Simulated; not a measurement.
In doubt: masses and optical values from hybrid runs of this build are listed as unsure (in some of the runs), which bears on the screening that GW takes from such a start.

Consider NaNbO3 (Lueshite).

```yaml
crystal:
  lattice:
    - [2.74283, 1.58357, 4.57671]
    - [-2.74283, 1.58357, 4.57671]
    - [0.00000, -3.16715, 4.57671]
  atoms:
    - { symbol: Na, position: [0.00195, 0.00195, 0.00195] }
    - { symbol: Na, position: [0.50195, 0.50195, 0.50195] }
    - { symbol: Nb, position: [0.73949, 0.73949, 0.73949] }
    - { symbol: Nb, position: [0.23949, 0.23949, 0.23949] }
    - { symbol: O, position: [0.97056, 0.41247, 0.54052] }
    - { symbol: O, position: [0.41247, 0.54052, 0.97056] }
    - { symbol: O, position: [0.54052, 0.97056, 0.41247] }
    - { symbol: O, position: [0.91247, 0.47056, 0.04052] }
    - { symbol: O, position: [0.04052, 0.91247, 0.47056] }
    - { symbol: O, position: [0.47056, 0.04052, 0.91247] }
```

Geometry: measured cell, ions relaxed with LDA. The runs that relaxed it are not among those shown. PAW set soft_2, made with PBE.

Gaps computed with an electronic-structure code without a self-energy: HSE06 4.15 eV and PBE0 4.91 eV.

Q: Estimate the G0W0@HSE06 gap with 4×4×4 mesh, 654 empty bands, screening to 180 eV, default PAW files.

About 4.71 eV: on its mesh the run moves the gap from 4.15 eV by +0.56 eV. Among the scalar-relativistic levels given, PBE0 is nearest (+0.20 eV). Bands and cutoff are finite, so the gap is not at the basis limit. The miss can reach some tenths of an eV and take either sign; the mesh is an error of its own. The many-body steps are scalar-relativistic: spin-orbit coupling is not in them.

Wall times in the study that this comes from, which may hold more runs than are used here (NaNbO3, 10 atoms), all on 1 × NVIDIA H100 80GB HBM3 (shared by up to 6 runs) with 3 threads of AMD EPYC 7R13 (Zen 3), shared host:

| run | level | k-mesh | cutoff | empty bands | screening cutoff | frequencies | runs | wall time |
| --- | --- | --- | --- | --- | --- | --- | --- | --- |
| SCF and bands | LDA | 6×6×6 | 420 eV | – | – | – | 1 | 8.6 s |
| G0W0 | LDA | 2×2×2 to 4×4×4 | 420 eV to 930 eV | 107 to 969 | 54 eV to 234 eV | contour deformation; plasmon pole | 8 | 9.4 s to 3.7 min each |
| SCF and bands | HSE06 | 4×4×4 | 420 eV | – | – | – | 1 | 24 s |
| SCF and bands | LDA, spin-orbit | 6×6×6 | 420 eV | – | – | – | 1 | 12 s |
| G0W0 | HSE06 | 4×4×4 | 420 eV | 654 | 180 eV | contour deformation | 1 | 2.9 min |
| SCF and optical response | LDA | 6×6×6 | 420 eV | – | – | – | 1 | 52 s |
| dielectric response | LDA | 6×6×6 | 420 eV | – | – | – | 1 | 77 s |
| SCF and bands | PBE0 | 4×4×4 | 420 eV | – | – | – | 1 | 34 s |
| G0W0 | PBE0 | 4×4×4 | 420 eV | 654 | 180 eV | contour deformation | 1 | 2.4 min |

[Paths, hosts, dates, memory and timing lines, banners, echoed tables and standing remarks are left out of the program output.]

[Logs are printed without paths, hosts, clocks, repeated set-up lines and the standing remarks that a program may print on its own settings, such as how far it seeks lower states.]

[Runs of the session that timed out or met a known fault of the program may be left out.]

[Cells called generated may have been cut or substituted from an entry of the Crystallography Open Database or the Materials Project.]

[Hosts, paths, dates, database ids (printed as entryN), source tags and the programs' standing remarks are cut or masked in the printed files.]
